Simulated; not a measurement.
# Magnetic state of hypothetical EuMnB2 from several starts, part 2 of 2

A self-consistent run ends on one state, which hangs on the start. Several orders of hypothetical EuMnB2 are therefore started and their energies compared.

Plane-wave spin-polarised DFT; first run at PBE with U = 6 eV on Eu f; each input names its own settings.

So far: Set-up; A first, coarse relaxation; Relaxing the structure.

In doubt: couplings from runs with rigid moments are approximate, which bears on exchange couplings and what follows from them.

## 4. Start 1: ferro ++

Level of this step: PBE with U = 6 eV on Eu f; plane-wave spin-polarised DFT, collinear, default PAW files, self-consistent single point.

The first start has every moment pointing the same way.

Input file input.yaml:

```yaml
crystal:
  lattice:
    - [4.23945996, 0.0, 0.0]
    - [0.0, 2.42768997, 3.14238039]
    - [0.0, -2.42768997, 3.14238039]
  atoms:
    - { symbol: Eu, position: [0.0, 0.99025509, 0.99025509], spin: 7.0 }
    - { symbol: Mn, position: [0.5, 0.39515511, 0.39515511], spin: 3.5 }
    - { symbol: B, position: [0.5, 0.87186025, 0.52771699] }
    - { symbol: B, position: [0.5, 0.52771699, 0.87186025] }
magnetization:
  spin_polarized: true
kpoints:
  mp_grid: { grid: [10, 12, 12] }
hamiltonian:
  xc: pbe
  hubbard:
    sites: [{ species: Eu, l: f, u_eff: 6.0 }]
    projectors: ortho-atomic
scf:
  occupations: { method: fermi_dirac, width: 0.05 }
  lower_state_search: "off"
checkpoint:
  write: ground.run
  compress: false
  write_wavefunctions: false
  write_every: 100000
output:
  write_density: true
  write_potential: true
  elf: true
  volumetric_format: npy
```

On the command line:

```console
$ dft run input.yaml --threads 2 --pin off --max-ram 5120MiB --backend cpu --events-out ev --progress --plain --runs-dir out
```

Numbers of over 12 decimals in the logs are rounded to 6 here.

Log:

```text
[...]
Crystal: 4 atoms, lattice volume = 64.683 Å³
Basis set: ecut = 420 eV, 1261 PW (Γ)
Bands: 30, of which v1, the nominal top of the filled ones, is band 19 counted from 1 (18 counted from 0)
Symmetry: 4 space group operations
[...]
k-points: 258 of 1440 (time reversal used)
[...]
Starting moments: Σ|m| = 10.5 μB on 2 of 4 sites
[...]
SCF iter   1: F=—  HF=-12975.126518 eV  |F-HF|=—  |Δ(HF+E_count)|=         —  Δρ=2.57e-1 (↑2.57e-1 ↓1.98e-1)  dr2=9.24e0  dr2_m=2.96e1  M=10.297 μB ∫|m|=10.523 μB  β_m=0.30  ethr=3.10e-3  ⟨swp⟩=5.9  Hψ=58105  notcnv=0
[...]
SCF iter  24: F=-12975.854593 eV  HF=-12975.854593 eV  |F-HF|=1.35e-9  |Δ(HF+E_count)|=   9.74e-8  Δρ=1.25e-6 (↑6.26e-7 ↓1.25e-6)  dr2=2.12e-9  dr2_m=3.27e-10  M=9.048 μB ∫|m|=9.603 μB  ethr=3.00e-11  ⟨swp⟩=1.5  Hψ=44621  notcnv=0
SCF 1 converged in 24 iterations: F = -12975.854593 eV  dr2 = 2.12e-9
[...]
SCF converged after 24 iterations
an eigenvalue changed by more than its tolerance at an iteration that met the thresholds in force, so the SCF went on 2 times, its first undamped step at iteration 22: the last check found none over its tolerance
Magnetization: 9.0477 μB (23.5239 up, 14.4761 down)
Absolute magnetization: 9.6028 μB (∫|ρ↑−ρ↓|, with the PAW one-centre terms)
[...]
Per-site moments (μB) at R_I (Å): [(6.782319, 1.204314), (1.876784, 0.829394), (-0.071267, 0.689265), (-0.071267, 0.689265)]
Free energy (F): -12975.854593 eV
[...]
Internal energy: -12975.822333 eV  (E = F + TS)
E sigma→0 (E₀):  -12975.838463 eV
Entropy (-TS):   -0.032261 eV (-8.065 meV/atom)
Fermi energy:    10.482364 eV
[...]
--- Band table (eV; the first three rows and the last of 516) ---
  k-point 0 ↑: bands = [... 15 lower, 8.9749, 9.2652, 9.2801, 9.3473, 9.4554, 9.5599, 9.8899, 10.2969, ... 7 higher]
  k-point 1 ↑: bands = [... 15 lower, 9.0390, 9.2531, 9.2888, 9.3440, 9.4349, 9.5757, 9.8765, 10.2883, ... 7 higher]
  k-point 2 ↑: bands = [... 15 lower, 9.1474, 9.2074, 9.3061, 9.3423, 9.4067, 9.5988, 9.7937, 10.2589, ... 7 higher]
  k-point 257 ↓: bands = [... 15 lower, 11.4774, 11.7498, 12.3469, 12.8967, 15.0890, 17.5375, 17.5418, 18.3265, ... 7 higher]
Occupation matrices written to <dir>
```

The job ended after 3.1 min (2 threads of Arm Neoverse V1, shared host; peak memory 1.2 GiB; 5.6 min of CPU time).

Reading the cycles: dr2 is the Hartree energy of the density residual (eV), the measure of convergence; HF is the Harris–Foulkes estimate of the energy, which meets the free energy F at convergence.

Site moment by atom:

```tsv
atom	site moment (μB)
Eu1	6.78
Mn2	1.88
B3	-0.07
B4	-0.07
```

The run ends ferromagnetic, with moments up to 6.78 μB.

Spin density in the bc plane of the conventional cell at fractional x = 0.500, with atoms of Mn and B within 0.2 Å of it.

Ten even steps from '0' (-0.1 e/Å³) to '9' (3.5 e/Å³), each cell a mean:
```
00000024100000
00000179300000
00000145200000
00000001000000
00000000000000
00000000000000
00000000000000
00000000000000
00000000000000
41000000000002
93000000000017
52000000000014
10000000000000
00000000000000
00000000000000
00000000000000
00000000000000
00000000000000
```
Columns run along b (4.9 Å), rows up along c (6.3 Å), edges of the conventional cell, whose origin can differ from the input's. Atoms in or near the plane, at fractional coordinates: Mn at (0.00, 0.40), Mn at (0.50, 0.90), B at (0.67, 0.20), B at (0.17, 0.70), B at (0.33, 0.20), B at (0.83, 0.70).

Valence density in the bc plane of the conventional cell at fractional x = 0.500, with atoms of Mn and B within 0.2 Å of it. It is the smooth field of the valence electrons, not physical close to the nuclei.

Values in e/Å³, 18 rows by 14 columns, each cell a mean:
```
 0  0  0  0  0  2  8 11  5  1  0  0  0  0
 0  0  0  0  1  4 18 24  9  1  0  0  0  0
 0  0  0  0  1  3 12 16  6  1  0  0  0  0
 0  1  1  1  1  1  3  3  2  1  1  1  1  1
 1  1  1  1  1  1  0  0  0  1  1  1  1  1
 1  1  0  1  1  0  0  0  0  0  1  0  1  1
 1  1  1  1  0  0  0  0  0  0  1  1  1  1
 1  1  1  0  0  0  0  0  0  0  0  0  1  1
 2  1  0  0  0  0  0  0  0  0  0  0  1  1
11  5  1  0  0  0  0  0  0  0  0  0  2  8
24  9  1  0  0  0  0  0  0  0  0  1  4 18
16  6  1  0  0  0  0  0  0  0  0  1  3 12
 3  2  1  1  1  1  1  0  1  1  1  1  1  3
 0  0  1  1  1  1  1  1  1  1  1  1  1  0
 0  0  0  1  0  1  1  1  1  0  1  1  0  0
 0  0  0  1  1  1  1  1  1  1  1  0  0  0
 0  0  0  0  0  1  1  1  1  1  0  0  0  0
 0  0  0  0  0  1  1  2  1  0  0  0  0  0
```
Columns run along b (4.9 Å), rows up along c (6.3 Å), edges of the conventional cell, whose origin can differ from the input's. Atoms in or near the plane, at fractional coordinates: Mn at (0.00, 0.40), Mn at (0.50, 0.90), B at (0.67, 0.20), B at (0.17, 0.70), B at (0.33, 0.20), B at (0.83, 0.70).

ELF in the bc plane of the conventional cell at fractional x = 0.500, with atoms of Mn and B within 0.2 Å of it. It is the smooth field of the valence electrons, not physical close to the nuclei.

Values, 18 rows by 14 columns, each cell a mean:
```
0.11 0.19 0.30 0.28 0.18 0.36 0.63 0.69 0.51 0.22 0.22 0.31 0.25 0.14
0.33 0.41 0.49 0.37 0.20 0.46 0.80 0.86 0.65 0.26 0.26 0.47 0.46 0.36
0.60 0.64 0.69 0.63 0.35 0.41 0.71 0.77 0.56 0.31 0.50 0.70 0.66 0.61
0.76 0.63 0.55 0.70 0.60 0.35 0.38 0.41 0.34 0.46 0.71 0.62 0.56 0.72
0.81 0.45 0.13 0.42 0.73 0.52 0.23 0.18 0.36 0.68 0.62 0.21 0.22 0.70
0.83 0.45 0.07 0.25 0.70 0.69 0.39 0.30 0.56 0.76 0.49 0.08 0.20 0.72
0.77 0.65 0.42 0.51 0.71 0.66 0.40 0.32 0.55 0.73 0.62 0.42 0.53 0.74
0.44 0.53 0.63 0.68 0.66 0.48 0.24 0.18 0.36 0.59 0.68 0.66 0.58 0.48
0.31 0.29 0.34 0.45 0.44 0.27 0.11 0.08 0.18 0.37 0.47 0.39 0.30 0.30
0.69 0.51 0.22 0.22 0.31 0.25 0.14 0.11 0.19 0.30 0.28 0.18 0.36 0.63
0.86 0.65 0.26 0.26 0.47 0.46 0.36 0.33 0.41 0.49 0.37 0.20 0.46 0.80
0.77 0.56 0.31 0.50 0.70 0.66 0.61 0.60 0.64 0.69 0.63 0.35 0.41 0.71
0.41 0.34 0.46 0.71 0.62 0.56 0.72 0.76 0.63 0.55 0.70 0.60 0.35 0.38
0.18 0.36 0.68 0.62 0.21 0.22 0.70 0.81 0.45 0.13 0.42 0.73 0.52 0.23
0.30 0.56 0.76 0.49 0.08 0.20 0.72 0.83 0.45 0.07 0.25 0.70 0.69 0.39
0.32 0.55 0.73 0.62 0.42 0.53 0.74 0.77 0.65 0.42 0.51 0.71 0.66 0.40
0.18 0.36 0.59 0.68 0.66 0.58 0.48 0.44 0.53 0.63 0.68 0.66 0.48 0.24
0.08 0.18 0.37 0.47 0.39 0.30 0.30 0.31 0.29 0.34 0.45 0.44 0.27 0.11
```
Columns run along b (4.9 Å), rows up along c (6.3 Å), edges of the conventional cell, whose origin can differ from the input's. Atoms in or near the plane, at fractional coordinates: Mn at (0.00, 0.40), Mn at (0.50, 0.90), B at (0.67, 0.20), B at (0.17, 0.70), B at (0.33, 0.20), B at (0.83, 0.70).

## 5. Run 2 (ferri +−)

Opposed moments come next; the k mesh has the same density, so that energies compare.

input.yaml, the sections that differ from step 4:

```yaml
crystal:
  lattice:
    - [4.23945996, 0.0, 0.0]
    - [0.0, 2.42768997, 3.14238039]
    - [0.0, -2.42768997, 3.14238039]
  atoms:
    - { symbol: Eu, position: [0.0, 0.99025509, 0.99025509], spin: 7.0 }
    - { symbol: Mn, position: [0.5, 0.39515511, 0.39515511], spin: -3.5 }
    - { symbol: B, position: [0.5, 0.87186025, 0.52771699] }
    - { symbol: B, position: [0.5, 0.52771699, 0.87186025] }
# magnetization, kpoints, hamiltonian, scf, checkpoint: as in step 4
# output: removed
```

Log:

```text
[...]
Crystal: 4 atoms, lattice volume = 64.683 Å³
Basis set: ecut = 420 eV, 1261 PW (Γ)
Bands: 30, of which v1, the nominal top of the filled ones, is band 19 counted from 1 (18 counted from 0)
Symmetry: 4 space group operations
[...]
k-points: 258 of 1440 (time reversal used)
[...]
Starting moments: Σ|m| = 10.5 μB on 2 of 4 sites
[...]
SCF iter   1: F=—  HF=-12975.155496 eV  |F-HF|=—  |Δ(HF+E_count)|=         —  Δρ=2.51e-1 (↑2.51e-1 ↓2.01e-1)  dr2=8.54e0  dr2_m=2.93e1  M=4.304 μB ∫|m|=10.258 μB  β_m=0.30  ethr=3.10e-3  ⟨swp⟩=5.8  Hψ=59053  notcnv=0  defer=66
[...]
SCF iter  19: F=-12975.961386 eV  HF=-12975.961386 eV  |F-HF|=2.06e-9  |Δ(HF+E_count)|=   2.32e-9  Δρ=1.49e-6 (↑1.10e-6 ↓1.49e-6)  dr2=4.05e-9  dr2_m=1.76e-10  M=4.953 μB ∫|m|=9.659 μB  ethr=1.24e-10  ⟨swp⟩=1.1  Hψ=36139  notcnv=0
SCF 1 converged in 19 iterations: F = -12975.961386 eV  dr2 = 4.05e-9
[...]
SCF converged after 19 iterations
[...]
Magnetization: 4.9531 μB (21.4765 up, 16.5235 down)
Absolute magnetization: 9.6592 μB (∫|ρ↑−ρ↓|, with the PAW one-centre terms)
[...]
Per-site moments (μB) at R_I (Å): [(6.794490, 1.204314), (-1.945857, 0.829394), (0.050882, 0.689265), (0.050882, 0.689265)]
Free energy (F): -12975.961386 eV
[...]
Internal energy: -12975.933461 eV  (E = F + TS)
E sigma→0 (E₀):  -12975.947424 eV
Entropy (-TS):   -0.027925 eV (-6.981 meV/atom)
Fermi energy:    10.454445 eV
[...]
Occupation matrices written to <dir>
```

Wall time 2 min (2 threads); peak memory 1.2 GiB.

Site moment by atom:

```tsv
atom	site moment (μB)
Eu1	6.79
Mn2	-1.95
B3	0.05
B4	0.05
```

The run ends ferrimagnetic, with moments up to 6.79 μB, 26.7 meV an atom below the first run in free energy.

## 6. Start 3: antiferro q=(0,0,1/2) +−−+

Wavevectors q are in fractions of the reciprocal vectors of the first cell as typed.

The cell is doubled to 8 atoms to hold this order.

input.yaml, the sections that differ from step 5:

```yaml
crystal:
  lattice:
    - [4.23945996, 0.0, 0.0]
    - [0.0, 2.42768997, 3.14238039]
    - [0.0, -4.85537994, 6.28476078]
  atoms:
    - { symbol: Eu, position: [0.0, 0.99025509, 0.495127545], spin: 7.0 }
    - { symbol: Eu, position: [0.0, 0.99025509, 0.995127545], spin: -7.0 }
    - { symbol: Mn, position: [0.5, 0.39515511, 0.197577555], spin: -3.5 }
    - { symbol: Mn, position: [0.5, 0.39515511, 0.697577555], spin: 3.5 }
    - { symbol: B, position: [0.5, 0.87186025, 0.263858495] }
    - { symbol: B, position: [0.5, 0.87186025, 0.763858495] }
    - { symbol: B, position: [0.5, 0.52771699, 0.435930125] }
    - { symbol: B, position: [0.5, 0.52771699, 0.935930125] }
kpoints:
  mp_grid: { grid: [10, 12, 6] }
# magnetization, hamiltonian, scf, checkpoint: as in step 5
```

Log:

```text
[...]
Crystal: 8 atoms, lattice volume = 129.367 Å³
Basis set: ecut = 420 eV, 2517 PW (Γ)
Bands: 59, of which v1, the nominal top of the filled ones, is band 38 counted from 1 (37 counted from 0)
Symmetry: 2 space group operations
[...]
k-points: 228 of 720 (time reversal used)
[...]
Starting moments: Σ|m| = 21 μB on 4 of 8 sites
[...]
Per-site moments (μB) at R_I (Å): [(6.781895, 1.204314), (-6.781895, 1.204314), (-2.029489, 0.829394), (2.029489, 0.829394), (0.077360, 0.689265), (-0.077360, 0.689265), (-0.059012, 0.689265), (0.059012, 0.689265)]
Free energy (F): -25951.822257 eV
[...]
Internal energy: -25951.756552 eV  (E = F + TS)
E sigma→0 (E₀):  -25951.789405 eV
Entropy (-TS):   -0.065705 eV (-8.213 meV/atom)
Fermi energy:    10.485642 eV
[...]
Occupation matrices written to <dir>
[key lines of the parts left out:]
SCF converged after 19 iterations
Magnetization: 0.0000 μB (38.0000 up, 38.0000 down)
```

Run time: 3.5 min. Hardware: 2 threads; peak memory 2.5 GiB.

Site moment by atom:

```tsv
atom	site moment (μB)
Eu1	6.78
Eu2	-6.78
Mn3	-2.03
Mn4	2.03
B5	0.08
B6	-0.08
B7	-0.06
B8	0.06
```

The run ends antiferromagnetic, with moments up to 6.78 μB, 14.1 meV an atom below the first run in free energy.

## 7. Order 4, typed as antiferro q=(0,1/2,1/2) +−−+

The density is converged from the given moments; the state reached depends on that start.

The cell is doubled to 8 atoms to hold this order.

This run holds the same structure in another cell (b 3.971 → 7.942 Å, c 7.942 → 6.285 Å, α 75.4 → 37.7°).

input.yaml, the sections that differ from step 6:

```yaml
crystal:
  lattice:
    - [4.23945996, 0.0, 0.0]
    - [0.0, 4.85537994, 6.28476078]
    - [0.0, 0.0, 6.28476078]
  atoms:
    - { symbol: Eu, position: [0.0, 0.0, 0.99025509], spin: 7.0 }
    - { symbol: Eu, position: [0.0, 0.5, 0.99025509], spin: -7.0 }
    - { symbol: Mn, position: [0.5, 0.0, 0.39515511], spin: -3.5 }
    - { symbol: Mn, position: [0.5, 0.5, 0.39515511], spin: 3.5 }
    - { symbol: B, position: [0.5, 0.17207163, 0.52771699] }
    - { symbol: B, position: [0.5, 0.67207163, 0.52771699] }
    - { symbol: B, position: [0.5, 0.82792837, 0.87186025] }
    - { symbol: B, position: [0.5, 0.32792837, 0.87186025] }
kpoints:
  mp_grid: { grid: [10, 6, 12] }
# magnetization, hamiltonian, scf, checkpoint: as in step 6
```

Log:

```text
[...]
Crystal: 8 atoms, lattice volume = 129.367 Å³
Basis set: ecut = 420 eV, 2511 PW (Γ)
Bands: 59, of which v1, the nominal top of the filled ones, is band 38 counted from 1 (37 counted from 0)
Symmetry: 4 space group operations
[...]
k-points: 150 of 720 (time reversal used)
[...]
Starting moments: Σ|m| = 21 μB on 4 of 8 sites
[...]
Per-site moments (μB) at R_I (Å): [(6.776626, 1.204314), (-6.776626, 1.204314), (-2.013990, 0.829394), (2.013990, 0.829394), (-0.038277, 0.689265), (0.038277, 0.689265), (-0.038277, 0.689265), (0.038277, 0.689265)]
Free energy (F): -25951.730896 eV
[...]
Internal energy: -25951.662476 eV  (E = F + TS)
E sigma→0 (E₀):  -25951.696686 eV
Entropy (-TS):   -0.068420 eV (-8.553 meV/atom)
Fermi energy:    10.413865 eV
[...]
Occupation matrices written to <dir>
[key lines of the parts left out:]
SCF converged after 23 iterations
Magnetization: 0.0000 μB (38.0000 up, 38.0000 down)
```

Elapsed: 2.2 min, on 2 threads; peak memory 1.8 GiB; 4.3 min of CPU time.

The run ends antiferromagnetic, with moments up to 6.78 μB, 2.71 meV an atom below the first run in free energy.

## 8. Energies of the orders

Lowest of the starts tried; no proof of the ground state. Ranking, by row:

```tsv
typed order	final state	order kept	energy over the lowest (meV an atom)	energy (meV a magnetic atom)	largest moment (μB)	net moment (μB a cell)	atoms
ferri +-	ferrimagnetic	yes	0	0	6.794	4.953	4
antiferro q=(0,0,1/2) +--+	antiferromagnetic	yes	12.56	25.13	6.782	0	8
antiferro q=(0,1/2,1/2) +--+	antiferromagnetic	yes	23.98	47.97	6.777	0	8
ferro ++	ferromagnetic	yes	26.7	53.4	6.782	9.048	4
```

## 9. Check by the couplings

Couplings from a run on the lowest state (rigid moments), for some of the shells:

```tsv
pair	distance (Å)	mean J (meV)	range within the shell (meV)
Eu–Mn	3.28	-4.64	0
Eu–Mn	3.31	-5.05	0
Eu–Eu	3.97	1.10	0
Mn–Mn	3.97	7.64	0
Eu–Eu	4.24	0.407	0
Mn–Mn	4.24	5.67	0
Eu–Mn	4.30	-0.406	0
Eu–Eu	4.86	-0.449	0
Mn–Mn	4.86	-11.3	0
Mn–Mn	5.81	-1.47	0
Mn–Mn	6.28	1.71	0
Mn–Mn	6.45	2.12	0
```

With E = −Σ J e·e over ordered pairs, summed pair by pair out to 11.57 Å, the orders cost (meV a magnetic atom):

```tsv
typed order	self-consistent	from the couplings
ferri +-	0.0	0.0
antiferro q=(0,0,1/2) +--+	25.1	38.2
antiferro q=(0,1/2,1/2) +--+	48.0	60.4
ferro ++	53.4	60.4
```

## 10. Outcome

```yaml
lowest_state_found: ferrimagnetic (typed ferri +−)
largest_site_moment_in_that_state: 6.79 μB
net_moment_a_cell_in_that_state: 4.95 μB
next_state: antiferromagnetic, 25.1 meV a magnetic atom higher
```

What this shows: Of the runs that finished, the ferrimagnetic state from the start «ferri +−» lies lowest, with moments up to 6.79 μB, 25 meV a magnetic atom below the next, an antiferromagnetic state. A coupling run on the lowest state with moments reads a negative rotation (-1.6 meV a cell at q = (0.00, 0.07, -0.07) of its cell, a point of a coarse mesh), so another order, collinear or not, may lie lower; for orders in the ranking the self-consistent energies outweigh this reading. The couplings rank the orders as the self-consistent runs do; the largest miss is 13.1 meV, on an order at 25.1 meV. Over both relaxations the volume changed by +22.0 %. The shortest Mn–Mn distance went from 3.74 to 3.97 Å.

To bear in mind: Only free energies at a smearing of 0.05 eV are compared; with states at the Fermi level the differences shift at zero width. Only the starts of this study were tried; further patterns, canted and longer-period orders are not in the ranking. The program's own search for lower states was off in the run that this rests on. The 4f shell is half filled, so it carries no orbital moment to first order.

[Logs and program files are shortened in this print: banners, set-up blocks, solver, clock and traceback lines can be left out without a mark of their own.]

[Logs are printed without paths, hosts, clocks, repeated set-up lines and the standing remarks that a program may print on its own settings, such as how far it seeks lower states.]

[Hosts, paths, dates, database ids (printed as entryN), source tags and the programs' standing remarks are cut or masked in the printed files.]

[Where a cell is said to come from a database of computed structures, the database is the Materials Project.]
